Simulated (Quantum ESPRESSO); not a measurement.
# GaSb (F-43m): zone-centre phonons

Which modes does GaSb (F-43m) have at the zone centre?

Main program and level: Quantum ESPRESSO 7.5; DFT LDA, scalar-relativistic, plane waves, GBRV ultrasoft pseudopotentials.

The database entry behind the starting cell differs from later determinations by our own check (about 0.4 % long), so it need not match the best structure at ambient conditions.

## (1) The starting structure

Symmetry: F-43m, No. 216, cubic system. The conventional cell has a = 6.118 Å, b = 6.118 Å, c = 6.118 Å, α = 90.00°, β = 90.00°, γ = 90.00°. Ga has 4 Sb at 2.65 Å nearest. Nearest to Sb lie 4 Ga at 2.65 Å. Farther neighbours are not listed.

## (2) A probe with smearing

A cheap run with smearing and empty bands tells whether the crystal has a gap, which decides between fixed occupations and smearing later on.

probe.in

```
&control
   calculation = 'scf'
   prefix = 'x'
   outdir = './tmp'
   pseudo_dir = './pseudo'
   tprnfor = .true.
   tstress = .true.
   verbosity = 'high'
/
&system
   ibrav = 2
   celldm(1) = 11.56134443
   nat = 2
   ntyp = 2
   ecutwfc = 50.0
   ecutrho = 400.0
   occupations = 'smearing'
   smearing = 'gaussian'
   degauss = 0.01
/
&electrons
   conv_thr = 1.0d-07
   mixing_beta = 0.7
   electron_maxstep = 100
/
ATOMIC_SPECIES
 Ga     69.7230  Ga.upf
 Sb    121.7600  Sb.upf
ATOMIC_POSITIONS crystal
 Ga     0.000000000   0.000000000   0.000000000
 Sb     0.250000000   0.250000000   0.250000000
K_POINTS automatic
 6 6 6 0 0 0
```

Launch:

```
$ OMP_NUM_THREADS=1 mpirun -n 4 pw.x -nk 4 -in probe.in > probe.out
```

Output:

```text
[banners, grids, parts of the stress and lines that vanish by symmetry left out]
Program PWSCF v.7.5
     bravais-lattice index     =            2
     lattice parameter (alat)  =      11.5613  a.u.
[...]
kinetic-energy cutoff     =      50.0000  Ry
     charge density cutoff     =     400.0000  Ry
     scf convergence threshold =      1.0E-07
[...]
Exchange-correlation=  SLA  PZ   NOGX NOGC
                           (   1   1   0   0   0   0   0)
[...]
24 Sym. Ops. (no inversion) found
[...]
(     0          1          0      )
                  (     0          0          1      )
[...]
(  0.0000000  1.0000000  0.0000000 )
                  (  0.0000000  0.0000000  1.0000000 )
[...]
(     1          0         -1      )
                  (     0          0         -1      )
[...]
(  0.0000000  1.0000000  0.0000000 )
[...]
(    -1          0          1      )
                  (    -1          0          0      )
[...]
(  0.0000000  0.0000000  1.0000000 )
                  (  0.0000000 -1.0000000  0.0000000 )
[...]
number of k points=    16  Gaussian smearing, width (Ry)=  0.0100
[...]
End of self-consistent calculation
[...]
the Fermi energy is     7.9785 ev
!    total energy              =    -599.55971297 Ry
[...]
convergence has been achieved in  10 iterations
[...]
atom    1 type  1   force =    -0.00000000    0.00000000   -0.00000000
     atom    2 type  2   force =     0.00000000   -0.00000000    0.00000000
[...]
Total force =     0.000000     Total SCF correction =     0.000000
[...]
total   stress  (Ry/bohr**3)                   (kbar)     P=      -18.32
[...]
XML data file, charge density, pseudopotentials, collected wavefunctions

   JOB DONE.
```

The job ended after 12 s (4 MPI ranks of Arm Neoverse N1, shared host; 48 s of CPU time).

This step gave:

```
volume per atom   : 28.62 Å³
pressure          : -1.832 GPa
gap on the k-mesh : 0 eV
```

No gap opens on this mesh, so smearing is kept; the start stands at -1.8 GPa.

## (3) Relaxation

The relaxation runs at a cutoff a fifth above that of the response, since stress converges more slowly with the basis than frequencies do. Forces and stress are brought to rest with tight thresholds.

relax.in

```
&control
   calculation = 'vc-relax'
   prefix = 'x'
   outdir = './tmp'
   pseudo_dir = './pseudo'
   tprnfor = .true.
   tstress = .true.
   forc_conv_thr = 2.0d-05
   etot_conv_thr = 1.0d-07
   nstep = 40
/
&system
   ibrav = 2
   celldm(1) = 11.56134443
   nat = 2
   ntyp = 2
   ecutwfc = 60
   ecutrho = 480.0
   occupations = 'smearing'
   smearing = 'mv'
   degauss = 0.02
/
&electrons
   conv_thr = 1.0d-11
   mixing_beta = 0.7
   electron_maxstep = 100
/
&ions
/
&cell
   press_conv_thr = 0.2
/
ATOMIC_SPECIES
 Ga     69.7230  Ga.upf
 Sb    121.7600  Sb.upf
ATOMIC_POSITIONS crystal
 Ga     0.000000000   0.000000000   0.000000000
 Sb     0.250000000   0.250000000   0.250000000
K_POINTS automatic
 10 10 10 0 0 0
```

Launch:

```
$ OMP_NUM_THREADS=1 mpirun -n 4 pw.x -nk 4 -in relax.in > relax.out
```

Output:

```text
[banners, grids, parts of the stress and lines that vanish by symmetry left out]
[banner, memory and clock lines left out]
Program PWSCF v.7.5

[...]
kinetic-energy cutoff     =      60.0000  Ry
     charge density cutoff     =     480.0000  Ry
     scf convergence threshold =      1.0E-11
[...]
energy convergence thresh.=      1.0E-07
     force convergence thresh. =      2.0E-05
     press convergence thresh. =      2.0E-01
     Exchange-correlation=  SLA  PZ   NOGX NOGC
                           (   1   1   0   0   0   0   0)
[...]
24 Sym. Ops. (no inversion) found
[...]
number of k points=    47  Marzari-Vanderbilt smearing, width (Ry)=  0.0200
[...]
End of self-consistent calculation
[...]
the Fermi energy is     7.9575 ev
!    total energy              =    -599.56236989 Ry
[...]
convergence has been achieved in  14 iterations
[...]
atom    1 type  1   force =     0.00000000    0.00000000    0.00000000
     atom    2 type  2   force =     0.00000000    0.00000000    0.00000000
     Total force =     0.000000     Total SCF correction =     0.000000
[...]
total   stress  (Ry/bohr**3)                   (kbar)     P=      -17.71
[...]
number of bfgs steps    =   0
[...]
CELL_PARAMETERS (alat= 11.56134443)
[...]
ATOMIC_POSITIONS (crystal)
Ga               0.0000000000        0.0000000000        0.0000000000
Sb               0.2500000000        0.2500000000        0.2500000000
[...]
New effective cutoffs (rho, wfc):  482.56   60.36
[...]
End of self-consistent calculation
[...]
the Fermi energy is     8.0845 ev
!    total energy              =    -599.56273176 Ry
[...]
convergence has been achieved in   6 iterations
[...]
atom    1 type  1   force =     0.00000000   -0.00000000    0.00000000
     atom    2 type  2   force =     0.00000000    0.00000000   -0.00000000
     Total force =     0.000000     Total SCF correction =     0.000000
[...]
total   stress  (Ry/bohr**3)                   (kbar)     P=      -13.44
[...]
number of bfgs steps    =   1
[...]
CELL_PARAMETERS (alat= 11.56134443)
[...]
ATOMIC_POSITIONS (crystal)
Ga               0.0000000000        0.0000000000       -0.0000000000
Sb               0.2500000000        0.2500000000        0.2500000000
[...]
New effective cutoffs (rho, wfc):  486.96   60.91
[...]
End of self-consistent calculation
[...]
the Fermi energy is     8.2789 ev
!    total energy              =    -599.56308270 Ry
[...]
convergence has been achieved in   7 iterations
[...]
atom    1 type  1   force =    -0.00000000   -0.00000000    0.00000000
     atom    2 type  2   force =    -0.00000000   -0.00000000   -0.00000000
     Total force =     0.000000     Total SCF correction =     0.000000
[...]
total   stress  (Ry/bohr**3)                   (kbar)     P=       -6.67
[...]
number of bfgs steps    =   2
[...]
CELL_PARAMETERS (alat= 11.56134443)
[...]
ATOMIC_POSITIONS (crystal)
[...]
New effective cutoffs (rho, wfc):  491.26   61.44
[...]
End of self-consistent calculation
[...]
the Fermi energy is     8.4701 ev
!    total energy              =    -599.56318462 Ry
[...]
convergence has been achieved in   7 iterations
[...]
atom    1 type  1   force =     0.00000000    0.00000000    0.00000000
     atom    2 type  2   force =     0.00000000   -0.00000000    0.00000000
     Total force =     0.000000     Total SCF correction =     0.000000
[...]
total   stress  (Ry/bohr**3)                   (kbar)     P=        0.37
[...]
number of bfgs steps    =   3
[...]
CELL_PARAMETERS (alat= 11.56134443)
[...]
ATOMIC_POSITIONS (crystal)
[...]
New effective cutoffs (rho, wfc):  491.04   61.42
[...]
End of self-consistent calculation
[...]
the Fermi energy is     8.4601 ev
!    total energy              =    -599.56318494 Ry
[...]
convergence has been achieved in   6 iterations
[...]
atom    1 type  1   force =     0.00000000    0.00000000   -0.00000000
     atom    2 type  2   force =    -0.00000000   -0.00000000   -0.00000000
     Total force =     0.000000     Total SCF correction =     0.000000
[...]
total   stress  (Ry/bohr**3)                   (kbar)     P=       -0.01
[...]
number of bfgs steps    =   4
[...]
small trust_radius: resetting bfgs history
[...]
CELL_PARAMETERS (alat= 11.56134443)
[...]
ATOMIC_POSITIONS (crystal)
[...]
New effective cutoffs (rho, wfc):  491.04   61.42
[...]
End of self-consistent calculation
[...]
the Fermi energy is     8.4601 ev
!    total energy              =    -599.56318494 Ry
[...]
convergence has been achieved in   2 iterations
[...]
atom    1 type  1   force =     0.00000000   -0.00000000    0.00000000
     atom    2 type  2   force =    -0.00000000   -0.00000000   -0.00000000
     Total force =     0.000000     Total SCF correction =     0.000000
[...]
total   stress  (Ry/bohr**3)                   (kbar)     P=       -0.00
[...]
bfgs converged in   6 scf cycles and   5 bfgs steps
[...]
End of BFGS Geometry Optimization
     Final enthalpy           =    -599.5631849407 Ry
     File ./tmp/x.bfgs deleted, as requested
[...]
CELL_PARAMETERS (alat= 11.56134443)
[...]
ATOMIC_POSITIONS (crystal)
Ga               0.0000000000       -0.0000000000       -0.0000000000
Sb               0.2500000000        0.2500000000        0.2500000000
[...]
Final scf calculation at the relaxed structure.
[...]
kinetic-energy cutoff     =      60.0000  Ry
     charge density cutoff     =     480.0000  Ry
     scf convergence threshold =      1.0E-13
[...]
press convergence thresh. =      2.0E-01
     Exchange-correlation=  SLA  PZ   NOGX NOGC
                           (   1   1   0   0   0   0   0)
[...]
24 Sym. Ops. (no inversion) found
[...]
number of k points=    47  Marzari-Vanderbilt smearing, width (Ry)=  0.0200
[...]
End of self-consistent calculation
[...]
the Fermi energy is     8.4601 ev
!    total energy              =    -599.56309128 Ry
[...]
convergence has been achieved in  17 iterations
[...]
atom    1 type  1   force =     0.00000000   -0.00000000    0.00000000
     atom    2 type  2   force =     0.00000000    0.00000000    0.00000000
     Total force =     0.000000     Total SCF correction =     0.000000
[...]
total   stress  (Ry/bohr**3)                   (kbar)     P=        0.32
[...]
XML data file, charge density, pseudopotentials, collected wavefunctions
```

The job ended after 3.7 min (4 MPI ranks).

Relaxation path:

```csv
step,energy less that of the first step (eV),largest force (eV/Å),pressure (GPa),volume (Å³)
1,0.0000,0.0000,-1.77,57.25
2,-0.0049,0.0000,-1.34,56.73
3,-0.0097,0.0000,-0.67,55.97
4,-0.0111,0.0000,0.04,55.23
5,-0.0111,0.0000,0.00,55.27
6,-0.0111,0.0000,0.00,55.27
7,-0.0098,0.0000,0.03,55.27
```

| conventional cell, symmetrised | before | after | change |
| --- | --- | --- | --- |
| a (Å) | 6.118 | 6.047 | -1.2 % |
| b (Å) | 6.118 | 6.047 | -1.2 % |
| c (Å) | 6.118 | 6.047 | -1.2 % |
| volume (Å³/atom) | 28.62 | 27.63 | -3.5 % |

Final coordinates:

```cif
data_structure
_symmetry_space_group_name_H-M 'P 1'
_symmetry_Int_Tables_number 1
_cell_length_a 4.2756
_cell_length_b 4.2756
_cell_length_c 4.2756
_cell_angle_alpha 60.000
_cell_angle_beta 60.000
_cell_angle_gamma 60.000
_cell_volume 55.27
loop_
_atom_site_label
_atom_site_type_symbol
_atom_site_fract_x
_atom_site_fract_y
_atom_site_fract_z
_atom_site_occupancy
Ga1 Ga 0.00000 0.00000 0.00000 1
Sb2 Sb 0.25000 0.25000 0.25000 1
```

The last row of the table of steps is pw.x's closing run on a basis chosen anew for the final cell, so its energy can jump.

This step gave:

```yaml
volume_per_atom: 27.63 Å³
pressure: 0.032 GPa
gap_on_the_k_mesh: 0.07560 eV
```

The volume changes by -3.5 % from the cell with which this run began.

## (4) Ground state

The response is built on this ground state, so it is converged far tighter than an energy would need. Smearing stays on, as the first look found no gap above 0.3 eV.

scf.in

```
&control
   calculation = 'scf'
   prefix = 'x'
   outdir = './tmp'
   pseudo_dir = './pseudo'
   tprnfor = .true.
   tstress = .true.
/
&system
   ibrav = 2
   celldm(1) = 11.42653189
   nat = 2
   ntyp = 2
   ecutwfc = 50.0
   ecutrho = 400.0
   occupations = 'smearing'
   smearing = 'mv'
   degauss = 0.02
/
&electrons
   conv_thr = 1.0d-12
   mixing_beta = 0.7
   electron_maxstep = 100
/
ATOMIC_SPECIES
 Ga     69.7230  Ga.upf
 Sb    121.7600  Sb.upf
ATOMIC_POSITIONS crystal
 Ga     0.000000000   0.000000000   0.000000000
 Sb     0.250000000   0.250000000   0.250000000
K_POINTS automatic
 10 10 10 0 0 0
```

Launch:

```
$ OMP_NUM_THREADS=1 mpirun -n 4 pw.x -nk 4 -in scf.in > scf.out
```

Output:

```text
[banners, grids, parts of the stress and lines that vanish by symmetry left out]
[banner, memory and clock lines left out]
Program PWSCF v.7.5

[...]
kinetic-energy cutoff     =      50.0000  Ry
     charge density cutoff     =     400.0000  Ry
     scf convergence threshold =      1.0E-12
[...]
Exchange-correlation=  SLA  PZ   NOGX NOGC
                           (   1   1   0   0   0   0   0)
[...]
24 Sym. Ops. (no inversion) found
[...]
number of k points=    47  Marzari-Vanderbilt smearing, width (Ry)=  0.0200
[...]
End of self-consistent calculation
[...]
the Fermi energy is     8.4601 ev
!    total energy              =    -599.56260704 Ry
[...]
convergence has been achieved in  16 iterations
[...]
atom    1 type  1   force =     0.00000000    0.00000000    0.00000000
     atom    2 type  2   force =     0.00000000    0.00000000    0.00000000
     Total force =     0.000000     Total SCF correction =     0.000000
[...]
total   stress  (Ry/bohr**3)                   (kbar)     P=       -0.72
[...]
XML data file, charge density, pseudopotentials, collected wavefunctions
```

Elapsed: 38 s, on 4 MPI ranks.

This step gave:

```
pressure : -0.072 GPa
```

The cell stands at -0.072 GPa, close enough for phonons.

[end of part 1 of 2]

[Host names and launcher messages were left out of these logs when they were recorded.]

[Logs are printed without paths, hosts, clocks, repeated set-up lines and the standing remarks that a program may print on its own settings, such as how far it seeks lower states.]

[Hosts, paths, dates, database ids (printed as entryN), source tags and the programs' standing remarks are cut or masked in the printed files.]
